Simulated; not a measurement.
# The AlP/InP superlattice along [001]: levels across the interface, part 2 of 3

Wanted: how the levels line up in the AlP/InP superlattice along [001]. Spin–orbit coupling is left out of the bands throughout.

DFT, LDA, plane-wave PAW, scalar-relativistic; PAW set soft_1.

So far: The structure; Relaxation; Layer-resolved bands, DOS and potential.

## (3) Layer-resolved bands, DOS and potential (continued)

The planar mean, electrostatic potential oscillates, so the rows of the table below give means over windows of 1 Å about each position, cut where the curve ends. Its maxima inside the range that stand out by 2 % of the span (Å: eV): 2.4: -0.219, 4.8: -0.253, 7.3: -0.225, 9.2: -2.43, 10.7: -2.45, 12.0: -2.50, 13.7: -2.49, 15.0: -2.49, 16.5: -2.48, 17.8: -2.46, 19.5: -2.48. Its minima: 1.2: -4.34, 3.6: -4.34, 6.1: -4.34, 8.5: -4.09, 10.0: -4.17, 11.4: -3.74, 12.8: -4.14, 14.3: -3.75, 15.8: -4.16, 17.2: -3.73, 18.6: -4.16, 20.2: -4.09.

From the valence-band maximum. Table of planar mean, electrostatic potential by z; means over each step:

z (Å), planar mean, electrostatic potential (eV) and a bar from the least value:
```
        0      -1.44 ###########################
        1      -3.95 
        2      -1.62 #########################
        3      -2.69 ##############
        4      -3.30 #######
        5      -1.14 ##############################
        6      -3.99 
        7      -1.41 ###########################
        8      -2.96 ###########
        9      -3.09 #########
       10      -3.74 ###
       11      -3.08 ##########
       12      -3.02 ##########
       13      -3.68 ###
       14      -3.18 #########
       15      -3.02 ##########
       16      -3.55 #####
       17      -3.27 ########
       18      -3.08 ##########
       19      -3.39 ######
       20      -3.63 ####
       21      -1.84 #######################
```

Shapes are the site's partial DOS without matrix elements, which overweights lines from ligand s bands. Intensity against emission energy less the core level's binding energy, zero at the valence-band maximum; read off at these points; 7 of 10 lines; values in % of the unpolarised maximum:

```
emission energy less the core level's binding energy (eV)  Al K-beta  Al K-beta, E along x  Al K-beta, E along y  Al K-beta, E along z  Al L2,3  P K-beta  P K-beta, E along x
                                                   -16.00      0.433                 0.466                 0.466                 0.368  0.00173     0.284                0.286
                                                   -15.50      0.517                 0.557                 0.557                 0.436  0.00206     0.365                0.368
                                                   -15.00      0.659                 0.712                 0.713                 0.551  0.00258     0.581                0.582
                                                   -14.50       1.16                  1.26                  1.27                 0.942   0.0654      1.63                 1.62
                                                   -14.00       1.73                  1.88                  1.88                  1.42    0.252      3.30                 3.34
                                                   -13.50       1.26                  1.37                  1.37                  1.06  0.00552      1.14                 1.16
                                                   -13.00       1.55                  1.68                  1.68                  1.29  0.00741     0.632                0.642
                                                   -12.50       2.27                  2.46                  2.46                  1.88   0.0127     0.577                0.586
                                                   -12.00       4.16                  4.51                  4.51                  3.45    0.211     0.663                0.675
                                                   -11.50       11.9                  12.9                  12.9                  10.0     14.0      1.02                 1.04
                                                   -11.00       29.1                  31.4                  31.5                  24.4     21.6      1.74                 1.78
                                                   -10.50       52.8                  57.8                  57.9                  42.6     24.5      2.50                 2.56
                                                   -10.00       82.8                  92.6                  92.8                  63.0     27.5      2.94                 2.99
                                                    -9.88       86.3                  97.0                  97.1                  64.8     24.7      2.93                 2.96
                                                    -9.50       66.7                  73.0                  73.0                  53.9     9.03      2.46                 2.47
                                                    -9.00       20.1                  20.2                  20.1                  20.1    0.669      1.66                 1.68
                                                    -8.50       6.54                  6.83                  6.83                  5.96   0.0176      1.55                 1.60
                                                    -8.00       3.84                  4.07                  4.07                  3.39   0.0151      1.87                 1.94
                                                    -7.50       3.10                  3.28                  3.28                  2.76   0.0176      2.51                 2.64
                                                    -7.00       3.21                  3.37                  3.37                  2.90   0.0263      3.83                 4.07
                                                    -6.50       4.49                  4.67                  4.68                  4.10   0.0600      7.37                 7.99
                                                    -6.00       11.8                  12.3                  12.4                  10.7     9.59      23.0                 25.5
                                                    -5.50       31.2                  32.0                  32.0                  29.5     94.7      52.7                 56.7
                                                    -5.38       32.9                  33.2                  33.2                  32.2     98.9      53.3                 57.0
                                                    -5.00       28.9                  28.5                  28.5                  29.8     63.2      43.3                 45.0
                                                    -4.50       22.5                  23.0                  23.0                  21.5     23.3      30.9                 31.6
                                                    -4.00       32.6                  32.8                  32.8                  32.2     12.1      31.0                 32.1
                                                    -3.50       74.6                  75.9                  76.0                  72.0     11.3      50.3                 52.3
                                                    -3.00       92.7                  99.5                  99.5                  79.1     14.4      70.9                 73.7
                                                    -2.50       96.6                   104                   104                  81.1     11.3      85.5                 87.8
                                                    -2.18       99.6                   105                   105                  88.4     10.4      95.3                 96.1
                                                    -2.08      100.0                   105                   105                  90.8     9.13      97.5                 97.6
                                                    -2.00       99.5                   103                   103                  91.8     8.16      98.8                 98.3
                                                    -1.50       76.0                  76.9                  76.9                  74.1     5.22      96.1                 92.0
                                                    -1.00       47.4                  46.6                  46.5                  49.2     3.01      79.4                 72.1
                                                    -0.50       21.0                  20.5                  20.4                  22.0    0.831      47.3                 40.8
                                                     0.00       7.40                  7.38                  7.37                  7.44   0.0483      18.9                 16.5
                                                     0.50       3.64                  3.68                  3.68                  3.56  0.00486      7.51                 6.78
                                                     1.00       2.35                  2.40                  2.39                  2.27  0.00361      4.27                 3.95
```

Sums over each group's atoms; left-over states aren't shared out by site. Site centres, by row:

| group | element | shell | occupied states | centre of occupied part (eV) | centre up to the window's top (eV) |
| --- | --- | --- | --- | --- | --- |
| AlP middle | P | 3s | 1.367 | -9.321 | -7.046 |
| AlP middle | P | 3p | 3.974 | -2.882 | -2.214 |
| AlP middle | Al | 3s | 0.8725 | -6.211 | -2.747 |
| AlP middle | Al | 3p | 1.729 | -4.947 | -1.683 |
| InP middle | P | 3s | 1.402 | -9.213 | -6.805 |
| InP middle | P | 3p | 3.824 | -2.825 | -1.903 |
| InP middle | In | 5s | 1.057 | -6.215 | -2.907 |
| InP middle | In | 5p | 1.693 | -4.601 | -1.944 |
| InP middle | In | 4d | 9.976 | -13.95 | -13.93 |
| other atoms | Al | 3s | 2.609 | -6.247 | -2.823 |
| other atoms | Al | 3p | 5.18 | -4.976 | -1.761 |
| other atoms | P | 3s | 8.304 | -9.272 | -6.953 |
| other atoms | P | 3p | 23.4 | -2.859 | -2.06 |
| other atoms | In | 5s | 3.175 | -6.201 | -2.904 |
| other atoms | In | 5p | 5.086 | -4.585 | -1.887 |
| other atoms | In | 4d | 29.93 | -13.95 | -13.94 |

Shapes are the site's partial DOS without matrix elements, which overweights lines from ligand s bands. Emission peaks, by row:

```csv
line,energy (eV),height (%)
Al K-beta,-9.855,86.6
Al K-beta,-5.356,33
Al K-beta,-2.106,100
"Al K-beta, E along x",-9.855,97.4
"Al K-beta, E along x",-5.356,33.23
"Al K-beta, E along x",-2.205,105.3
"Al K-beta, E along y",-9.855,97.51
"Al K-beta, E along y",-5.356,33.24
"Al K-beta, E along y",-2.205,105.3
"Al K-beta, E along z",-9.855,64.87
"Al K-beta, E along z",-5.255,33.07
"Al K-beta, E along z",-3.106,79.48
"Al K-beta, E along z",-1.956,92.11
"Al L2,3",-10.11,28.45
"Al L2,3",-5.405,100
"Al L2,3",-3.055,14.8
"Al L2,3",-2.356,11.65
P K-beta,-5.405,53.58
P K-beta,-1.855,100
"P K-beta, E along x",-5.455,57.42
"P K-beta, E along x",-1.905,98.65
"P K-beta, E along y",-5.455,57.5
"P K-beta, E along y",-1.905,98.62
"P K-beta, E along z",-5.405,46.01
"P K-beta, E along z",-1.605,104.3
"P L2,3",-14.26,13.11
"P L2,3",-9.706,100
"P L2,3",-4.955,7.734
```

The broadened DOS, unweighted empty DOS by E, zero at the valence-band maximum; read off at these points:

```csv
E (eV),"broadened DOS, unweighted empty DOS (states/eV/cell)"
-0.93,0
-0.73,0
-0.53,0
-0.33,0
-0.13,0
-0.03,4.5e-5
0.07,2.3e-4
0.37,0.0101
0.57,0.0565
0.77,0.180
0.97,0.388
1.17,0.717
1.37,1.32
1.57,2.39
1.77,3.94
1.97,5.92
2.17,8.07
2.47,10.9
2.67,12.2
2.77,12.3
2.87,11.9
3.07,10.3
3.27,8.77
3.47,8.23
```

Recipe: projected DOS times atomic cross section and asymmetry factor (unpolarised light, 54.7° from the beam), occupied states only, Fermi edge at 300 K, a Lorentzian width of 0.05 eV growing by 0 eV per eV of binding energy, and a resolution of 0.15 eV. Curves are cut 10 eV under the photon energy, above any shell that the free atom's threshold puts out of reach, or at the lower edge of the window: 11.2 eV at 21.2 eV, 16.1 eV at 150 eV, 16.1 eV at 1486.7 eV, 16.1 eV at 8047.8 eV and 16.1 eV at 9251.7 eV. Matrix elements of the solid and inelastic losses aren't modelled, nor non-dipole terms, which matter above 3 keV.

Share of each shell in the spectrum's area (%), by photon energy:

```csv
shell,21.2 eV,150 eV,1486.7 eV,8047.8 eV,9251.7 eV
Al 3s,3.1,2.4,0.8,1.8,2.0
Al 3p,2.9,3.2,0.2,0.1,0.1
P 3s,4.7,14.9,5.8,14.6,15.8
P 3p,74.4,40.5,3.5,1.9,1.8
In 5s,0.2,1.7,1.5,10.0,11.9
In 5p,14.8,0.8,1.1,4.1,4.5
In 4d,0.0,36.5,87.0,67.5,64.0
```

Cross sections used, in Mb an electron:

```csv
shell,21.2 eV,150 eV,1486.7 eV,8047.8 eV,9251.7 eV
Al 3s,0.15,0.028,3.5e-4,4.3e-6,2.9e-6
Al 3p,0.070,0.018,4.0e-5,1.0e-7,5.9e-8
P 3s,0.075,0.054,7.5e-4,1.1e-5,7.2e-6
P 3p,0.40,0.052,1.6e-4,4.8e-7,2.9e-7
In 5s,0.0079,0.016,5.0e-4,1.9e-5,1.4e-5
In 5p,0.37,0.0050,2.4e-4,4.9e-6,3.4e-6
In 4d,-,0.037,0.0031,1.4e-5,8.1e-6
```

Regions along c: AlP middle from 2.4 to 6.2 Å, InP middle from 12.9 to 16.9 Å.

The largest force component on a free atom is 0.029 eV/Å, so the atoms are at rest for these settings too.

## (4) An end member: AlP

System of this step: AlP. Symmetry: I-4m2, No. 119, tetragonal system. Conventional cell: a = 4.144 Å, b = 4.144 Å, c = 5.000 Å, α = 90.00°, β = 90.00°, γ = 90.00°. Al has 4 P at 2.42 Å nearest. Nearest to P lie 4 Al at 2.42 Å. Farther neighbours are not listed.

The pure end member fixes one end of the scale.

File input.yaml:

```yaml
crystal:
  lattice:
    - [4.1443528445, 0.0, 0.0]
    - [0.0, 4.1443528445, 0.0]
    - [0.0, 0.0, 5.0]
  atoms:
    - { symbol: Al, position: [0.0, 0.0, 0.0] }
    - { symbol: P, position: [0.5, 0.0, 0.25] }
    - { symbol: Al, position: [0.5, 0.5, 0.5] }
    - { symbol: P, position: [0.0, 0.5, 0.75] }
kpoints:
  mp_grid: { grid: [8, 8, 6] }
scf:
  occupations: { method: fermi_dirac, width: 0.02 }
  n_extra_bands: 8
hamiltonian:
  xc: lda
  pseudopotentials: { kind: paw, paw: { folder: soft_1 }, xc_functional: pbe }
output:
  forces: true
  stress: true
  write_potential: true
  volumetric_format: []
  dos:
    projected: true
    de: 0.05
    e_range: [-30, 12]
    nscf_kmesh: { grid: [12, 12, 10] }
```

On the command line:

```console
dft run input.yaml --threads 4 --pin off --max-ram 11264MiB --backend cpu --events-out ev --progress --plain --runs-dir out
```

It took 5.2 s on 4 threads of Intel Xeon Platinum 8259CL at 2.50GHz (Skylake/Cascade Lake), shared host; peak memory 0.46 GiB.

Numbers from this step:

```
free energy                                    : -2479.7400 eV
Fermi energy                                   : 5.154 eV
symmetry operations                            : 16
pressure                                       : -6.095 GPa
gap on the k-mesh                              : 0.7574 eV
share of occupied states in no projected shell : 0.007 of the occupied states in the window
```

The DOS has structure finer than the step of the table below, so its rows give means over 0.5 eV, whole bins alone (the curve runs from -13.1 to 5.44 eV). Peaks (eV: height): total -9.56: 4.08, -5.36: 4.61, 3.94: 5.20, 5.34: 3.69; P 3p -5.36: 2.50, -2.26: 2.31, -1.86: 2.48, 3.94: 0.914; Al 3p -9.56: 1.22, -2.26: 0.907, 3.04: 1.15, 3.94: 2.39; P 3s -9.56: 2.70, 2.84: 0.415; Al 3s -9.96: 0.359, -5.36: 1.55, 2.94: 0.717, 3.84: 0.519.

DOS against E, zero at the valence-band maximum; means over each step; values in states/eV/cell:

```csv
E (eV),total,P 3p,Al 3p,P 3s,Al 3s
-12.0,0,0,0,0,0
-11.5,0.250,0.00397,0.0279,0.129,0.0879
-11.0,0.828,0.0235,0.171,0.423,0.207
-10.5,1.42,0.0433,0.360,0.772,0.244
-10.0,2.88,0.0600,0.763,1.75,0.303
-9.5,2.47,0.0239,0.703,1.64,0.0963
-9.0,0.141,5.8e-4,0.0330,0.105,0.00153
-8.5,0,0,0,0,0
-8.0,0,0,0,0,0
-7.5,0,0,0,0,0
-7.0,0,0,0,0,0
-6.5,0,0,0,0,0
-6.0,0.0629,0.0373,0.00118,5.4e-4,0.0236
-5.5,2.46,1.35,0.241,0.0529,0.804
-5.0,2.61,1.41,0.268,0.126,0.790
-4.5,1.11,0.610,0.115,0.108,0.265
-4.0,0.718,0.409,0.0951,0.0807,0.128
-3.5,1.94,1.19,0.555,0.0700,0.120
-3.0,2.53,1.60,0.705,0.0672,0.140
-2.5,2.89,1.90,0.792,0.0560,0.123
-2.0,3.27,2.28,0.832,0.0469,0.0911
-1.5,3.17,2.34,0.710,0.0302,0.0550
-1.0,2.31,1.81,0.412,0.0211,0.0307
-0.5,0.893,0.750,0.114,0.00736,0.00743
0.0,0.0408,0.0368,0.00256,3.4e-4,2.5e-4
0.5,0.00145,8.3e-5,8.6e-4,1.9e-4,1.9e-4
1.0,0.153,0.0155,0.0798,0.0155,0.0277
1.5,0.436,0.0622,0.193,0.0387,0.0872
2.0,1.32,0.173,0.544,0.180,0.267
2.5,2.59,0.393,0.984,0.333,0.544
3.0,3.02,0.535,1.03,0.349,0.635
3.5,1.75,0.362,0.506,0.152,0.335
4.0,4.26,0.778,1.88,0.219,0.428
4.5,2.42,0.464,1.08,0.0931,0.209
5.0,2.68,0.481,1.15,0.124,0.208
```

This run's widths, added to any smearing of the DOS itself: Gaussian 0.15 eV, Lorentzian 0.2 eV plus 0.05 an eV of depth. The intensity by binding energy, zero at the valence-band maximum; values in % of the maximum within 13 eV:

```
binding energy (eV)  21.2 eV  100 eV  1486.7 eV  5414.7 eV
               -1.0     1.99    2.07      0.854      0.475
               -0.5     3.17    3.23       1.23      0.625
                0.0     7.56    7.40       2.51       1.05
                0.5     36.6    34.8       10.6       3.53
                1.0     77.2    74.6       22.5       7.50
                1.5     98.3    97.0       29.5       10.3
                2.0     96.3    97.3       31.2       12.2
                2.5     83.4    86.1       29.6       13.1
                3.0     70.7    74.2       27.4       13.5
                3.5     53.4    57.1       23.3       12.9
                4.0     31.3    34.3       19.0       13.2
                4.5     38.9    42.2       26.1       19.1
                5.0     64.0    67.6       41.7       30.1
                5.5     55.4    57.5       34.8       24.7
                6.0     14.5    15.5       9.86       7.25
                6.5     5.49    6.60       4.82       3.87
                7.0     3.28    4.67       4.09       3.57
                7.5     2.50    4.46       4.67       4.33
                8.0     2.36    5.50       6.61       6.37
                8.5     2.97    8.96       11.9       11.7
                9.0     5.88    21.8       30.5       30.5
                9.5     14.7    58.2       82.6       82.7
               10.0     18.1    66.7       94.1       93.9
               10.5     13.0    44.2       61.8       61.4
               11.0     7.95    27.0       37.8       37.4
               11.5        -    13.8       19.3       19.1
               12.0        -    6.09       8.40       8.28
               12.5        -    3.42       4.61       4.54
               13.0        -    2.27       2.99       2.93
```

From the valence-band maximum. The planar mean, electrostatic potential by z:

z (Å), planar mean, electrostatic potential (eV) and a bar from the least value:
```
     0.00      -0.10 ##############################
     0.28      -0.81 #########################
     0.42      -1.44 ####################
     0.69      -2.97 #########
     0.97      -3.88 ##
     1.11      -4.12 #
     1.39      -4.12 #
     1.67      -3.52 #####
     1.81      -2.97 #########
     2.08      -1.44 ####################
     2.36      -0.31 ############################
     2.50      -0.10 ##############################
     2.78      -0.81 #########################
     3.06      -2.20 ###############
     3.19      -2.97 #########
     3.47      -3.88 ##
     3.75      -4.21 
     3.89      -4.12 #
     4.17      -3.52 #####
     4.44      -2.20 ###############
     4.58      -1.44 ####################
     4.86      -0.31 ############################
```

The spectra weight each projected shell by its atomic cross section (Dirac–Hartree–Slater) and angular factor, for linear light with the analyser at 10° from the polarisation. Broadening, on top of any smearing of the DOS itself: a Gaussian of 0.15 eV and a Lorentzian of 0.2 eV plus 0.05 times the binding energy (full widths), Fermi edge at 20 K. Curves are cut 10 eV under the photon energy, above any shell that the free atom's threshold puts out of reach, or at the lower edge of the window: 11.2 eV at 21.2 eV, 13.1 eV at 100 eV, 13.1 eV at 1486.7 eV and 13.1 eV at 5414.7 eV. Dipole terms alone, which is rough above 3 keV; no background, satellites or final-state effects.

How the area divides among the shells (%):

```
shell  21.2 eV  100 eV  1486.7 eV  5414.7 eV
Al 3s      8.0     8.0       16.9       19.4
Al 3p      1.9    10.2        2.5        0.6
 P 3s      6.0    23.1       56.5       72.9
 P 3p     84.1    58.7       24.1        7.0
```

[end of part 2 of 3]

[Logs are printed without paths, hosts, clocks, repeated set-up lines and the standing remarks that a program may print on its own settings, such as how far it seeks lower states.]

[Hosts, paths, dates, database ids (printed as entryN), source tags and the programs' standing remarks are cut or masked in the printed files.]

[Maps of the electrostatic potential energy from the program leave out the sawtooth potential of an applied field or a dipole correction, so their vacuum need not be flat; work functions include it.]
